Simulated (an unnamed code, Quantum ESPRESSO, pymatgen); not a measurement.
# How much do settings and programs move the PBE cell of Al2O3 (corundum)?, part 2 of 2

The experiment: a structure determination of Al2O3 (corundum) (doi:10.1107/S1600576714003379, 2014; from the Crystallography Open Database) gives coordinates of symmetry R-3c and, in the standard setting, a = 4.7582 Å, c = 12.9897 Å, at 298 K. The entry comes from a compilation or from a paper whose title names another subject. Of 10 other database entries left by a screen for date, conditions and known doubts (one for each paper, copies merged, outliers from papers on other subjects dropped), 10 agree within 0.3 % on the edges; their volumes differ by -0.2 to +0.5 %. An edge of 4.76026 Å at 300 K is reported in pmc:8703277. The database also has entries of this formula in Pna2_1 and C2/m, which weren't examined. The calculations give a static lattice, without the thermal and zero-point expansion that the measured cell holds, so a cell somewhat smaller than measured can be the better one. Before PBE is judged against this, how far do numerical settings and the program move its result?

Plane-wave DFT relaxations.

So far. Step 4 (PBE, k-mesh 5×5×5): PBE, k-mesh 5×5×5: volume error +3.1 %, against +3.1 % for PBE; the edges move by 0.00 % at most. Step 5 (PBE, cutoff 600 eV): PBE, cutoff 600 eV: volume error +3.1 %, against +3.1 % for PBE; the edges move by 0.00 % at most.

## Step 6: PBE, k-mesh 9×9×9

Level of this step: DFT, PBE, plane waves, PAW files of the set soft_1, scalar-relativistic, no spin, cell and ions relaxed at zero pressure, no thermal or zero-point expansion; PAW set soft_1 (unnamed code).

This run takes the base input with another k-mesh, to see whether the cell has converged in Brillouin-zone sampling.

input.yaml

```yaml
crystal:
  lattice:
    - [2.379076, 1.373560169, 4.3299]
    - [-2.379076, 1.373560169, 4.3299]
    - [0.0, -2.747120338, 4.3299]
  atoms:
    - { symbol: Al, position: [0.35229, 0.35229, 0.35229] }
    - { symbol: Al, position: [0.14771, 0.14771, 0.14771] }
    - { symbol: Al, position: [0.64771, 0.64771, 0.64771] }
    - { symbol: Al, position: [0.85229, 0.85229, 0.85229] }
    - { symbol: O, position: [0.55621, 0.94379, 0.25] }
    - { symbol: O, position: [0.25, 0.55621, 0.94379] }
    - { symbol: O, position: [0.94379, 0.25, 0.55621] }
    - { symbol: O, position: [0.44379, 0.05621, 0.75] }
    - { symbol: O, position: [0.75, 0.44379, 0.05621] }
    - { symbol: O, position: [0.05621, 0.75, 0.44379] }
kpoints:
  mp_grid: { grid: [9, 9, 9] }
scf:
  occupations: { method: fermi_dirac, width: 0.05 }
hamiltonian:
  xc: pbe
  pseudopotentials: { kind: paw, paw: { folder: soft_1 } }
relax:
  f_tol: 0.01
  max_steps: 60
  cell: { stress_tol: 0.02 }
output:
  forces: true
  stress: true
```

Started as:

```console
$ dft run input.yaml --threads 8 --pin off --max-ram 16384MiB --backend cpu --events-out ev --progress --plain --runs-dir out
```

Numbers of over 12 decimals in the logs are rounded to 6 here.

Output:

```text
[...]
Crystal: 10 atoms, lattice volume = 84.896 Å³
Basis set: ecut = 420 eV, 1653 PW (Γ), exchange–correlation on 72×72×72 points (8 copies of the dense FFT grid, shifted against one another)
Bands: 34, of which v1, the nominal top of the filled ones, is band 24 counted from 1 (23 counted from 0)
Symmetry: 12 space group operations
[...]
k-points: 85 of 729
[...]
- { symbol: Al, position: [0.647873, 0.647873, 0.647873] }
    - { symbol: Al, position: [0.852127, 0.852127, 0.852127] }
    - { symbol: O, position: [0.556157, 0.943843, 0.250000] }
    - { symbol: O, position: [0.250000, 0.556157, 0.943843] }
    - { symbol: O, position: [0.943843, 0.25, 0.556157] }
    - { symbol: O, position: [0.443843, 0.056157, 0.75] }
    - { symbol: O, position: [0.750000, 0.443843, 0.056157] }
    - { symbol: O, position: [0.056157, 0.75, 0.443843] }
[key lines of the parts left out:]
SCF converged after 5 iterations
Free energy (F): -5569.657185 eV
Fermi energy:    10.355351 eV
P = ⅓ Tr σ = 0.0084 GPa (0.084 kbar)
```

Wall time 15 s (8 threads of Arm Neoverse V1, shared host); peak memory 0.59 GiB.

Conventional cell: a = 4.8080 Å (+1.05 %), c = 13.1215 Å (+1.01 %); volume 8.756 Å³ an atom.

PBE, k-mesh 9×9×9: volume error +3.1 %, against +3.1 % for PBE; the edges move by 0.00 % at most.

## Step 7: PBE (QE, GBRV)

Another program, Quantum ESPRESSO, with other potentials tests how much of the PBE result belongs to the implementation.

pw.in

```
&control
  calculation = 'vc-relax'
  pseudo_dir = './'
  outdir = './tmp'
  disk_io = 'none'
  tstress = .true.
  tprnfor = .true.
  forc_conv_thr = 3.89e-04
  etot_conv_thr = 1.0e-4
  nstep = 60
/
&system
  ibrav = 0
  nat = 10
  ntyp = 2
  ecutwfc = 40
  ecutrho = 240
  occupations = 'smearing'
  smearing = 'fd'
  degauss = 0.00367
/
&electrons
  conv_thr = 5.0e-08
  mixing_beta = 0.4
  electron_maxstep = 120
/
&ions
/
&cell
  press_conv_thr = 0.15
/
ATOMIC_SPECIES
  Al 26.982 al_pbe_v1.uspp.F.UPF
  O 15.999 o_pbe_v1.2.uspp.F.UPF
CELL_PARAMETERS angstrom
  2.37907600 1.37356017 4.32990000
  -2.37907600 1.37356017 4.32990000
  0.00000000 -2.74712034 4.32990000
ATOMIC_POSITIONS crystal
  Al 0.35229000 0.35229000 0.35229000
  Al 0.14771000 0.14771000 0.14771000
  Al 0.64771000 0.64771000 0.64771000
  Al 0.85229000 0.85229000 0.85229000
  O 0.55621000 0.94379000 0.25000000
  O 0.25000000 0.55621000 0.94379000
  O 0.94379000 0.25000000 0.55621000
  O 0.44379000 0.05621000 0.75000000
  O 0.75000000 0.44379000 0.05621000
  O 0.05621000 0.75000000 0.44379000
K_POINTS automatic
  7 7 7 0 0 0
```

Started as:

```console
$ OMP_NUM_THREADS=1 mpirun -n 8 pw.x -nk 8 -in pw.in > pw.x.log
```

Output:

```text
Program PWSCF v.7.5 starts

     This program is part of the open-source Quantum ESPRESSO suite
     for quantum simulation of materials; please cite
         "P. Giannozzi et al., J. Phys.:Condens. Matter 21 395502 (2009);
         "P. Giannozzi et al., J. Phys.:Condens. Matter 29 465901 (2017);
         "P. Giannozzi et al., J. Chem. Phys. 152 154105 (2020);
          URL
     in publications or presentations arising from this work. More details at

[...]
0.00000000   0.00000621   0.00000000            0.00        0.91        0.00
  -0.00000000  -0.00000000   0.00000672           -0.00       -0.00        0.99

     Message from routine punch:
     Nothing written, as per user request (disk_io='none')

     [... timings left out ...]
=------------------------------------------------------------------------------=
   JOB DONE.
=------------------------------------------------------------------------------=
[key lines of the parts left out:]
!    total energy              =    -221.93660745 Ry
the Fermi energy is    11.7348 ev
convergence has been achieved in  11 iterations
```

Conventional cell: a = 4.8163 Å (+1.22 %), c = 13.1410 Å (+1.16 %); volume 8.799 Å³ an atom.

PBE (QE, GBRV): volume error +3.6 %, against +3.1 % for PBE; the edges move by 0.17 % at most.

## Step 8: All runs together

```tsv
run	Δa (%)	Δc (%)	c/a	ΔV (%)	largest atom shift from the start (Å)	wall time
PBE	+1.05	+1.01	2.7291	+3.1	0.002	9 s
PBE, k-mesh 4×4×4	+1.05	+1.01	2.7291	+3.1	0.002	3.4 s
PBE, k-mesh 5×5×5	+1.05	+1.01	2.7291	+3.1	0.002	4.3 s
PBE, cutoff 600 eV	+1.05	+1.01	2.7289	+3.1	0.002	7.8 s
PBE, k-mesh 9×9×9	+1.05	+1.01	2.7291	+3.1	0.002	15 s
PBE (QE, GBRV)	+1.22	+1.16	2.7285	+3.6	0.001	-
```

The measured c/a is 2.7300. Shifts are changes of fractional coordinates times the final cell. The unnamed code times are on 8 threads of Arm Neoverse V1, shared host.

## Step 9: Results

```
measured volume                  : 8.490 Å³ an atom
PBE, base settings               : 8.756 Å³ an atom (+3.1 %)
range over the runs of the table : +3.1 to +3.6 %
```

**Reading.** Among the runs of the table, settings and programs move the PBE volume by 0.5 points at most (PBE (QE, GBRV)) and single edges by 0.17 %, against a volume error of +3.1 % in the base run. A denser mesh and a higher cutoff move no edge by more than 0.01 %. Across programs and their potentials the volume differs by +0.5 points (PBE (QE, GBRV)); their own cutoffs and meshes weren't tested, so this compares set-ups and not programs. Thermal and zero-point motion add to the measured volume, from a few tenths of a percent in stiff or open networks to a few percent in soft salts, soft metals and crystals of the lightest elements. A static lattice lacks it, so the fair target lies below the measured volume, by an amount that wasn't calculated. The other entries differ from the reference by up to 0.5 % in volume. The series held 18 more runs that this account leaves out, of which 6 used unsound settings on purpose. Their results may lie outside the ranges given here.

[Logs are printed without paths, hosts, clocks, repeated set-up lines and the standing remarks that a program may print on its own settings, such as how far it seeks lower states.]

[Hosts, paths, dates, database ids (printed as entryN), source tags and the programs' standing remarks are cut or masked in the printed files.]

[Quantum ESPRESSO's closing line is left out.]
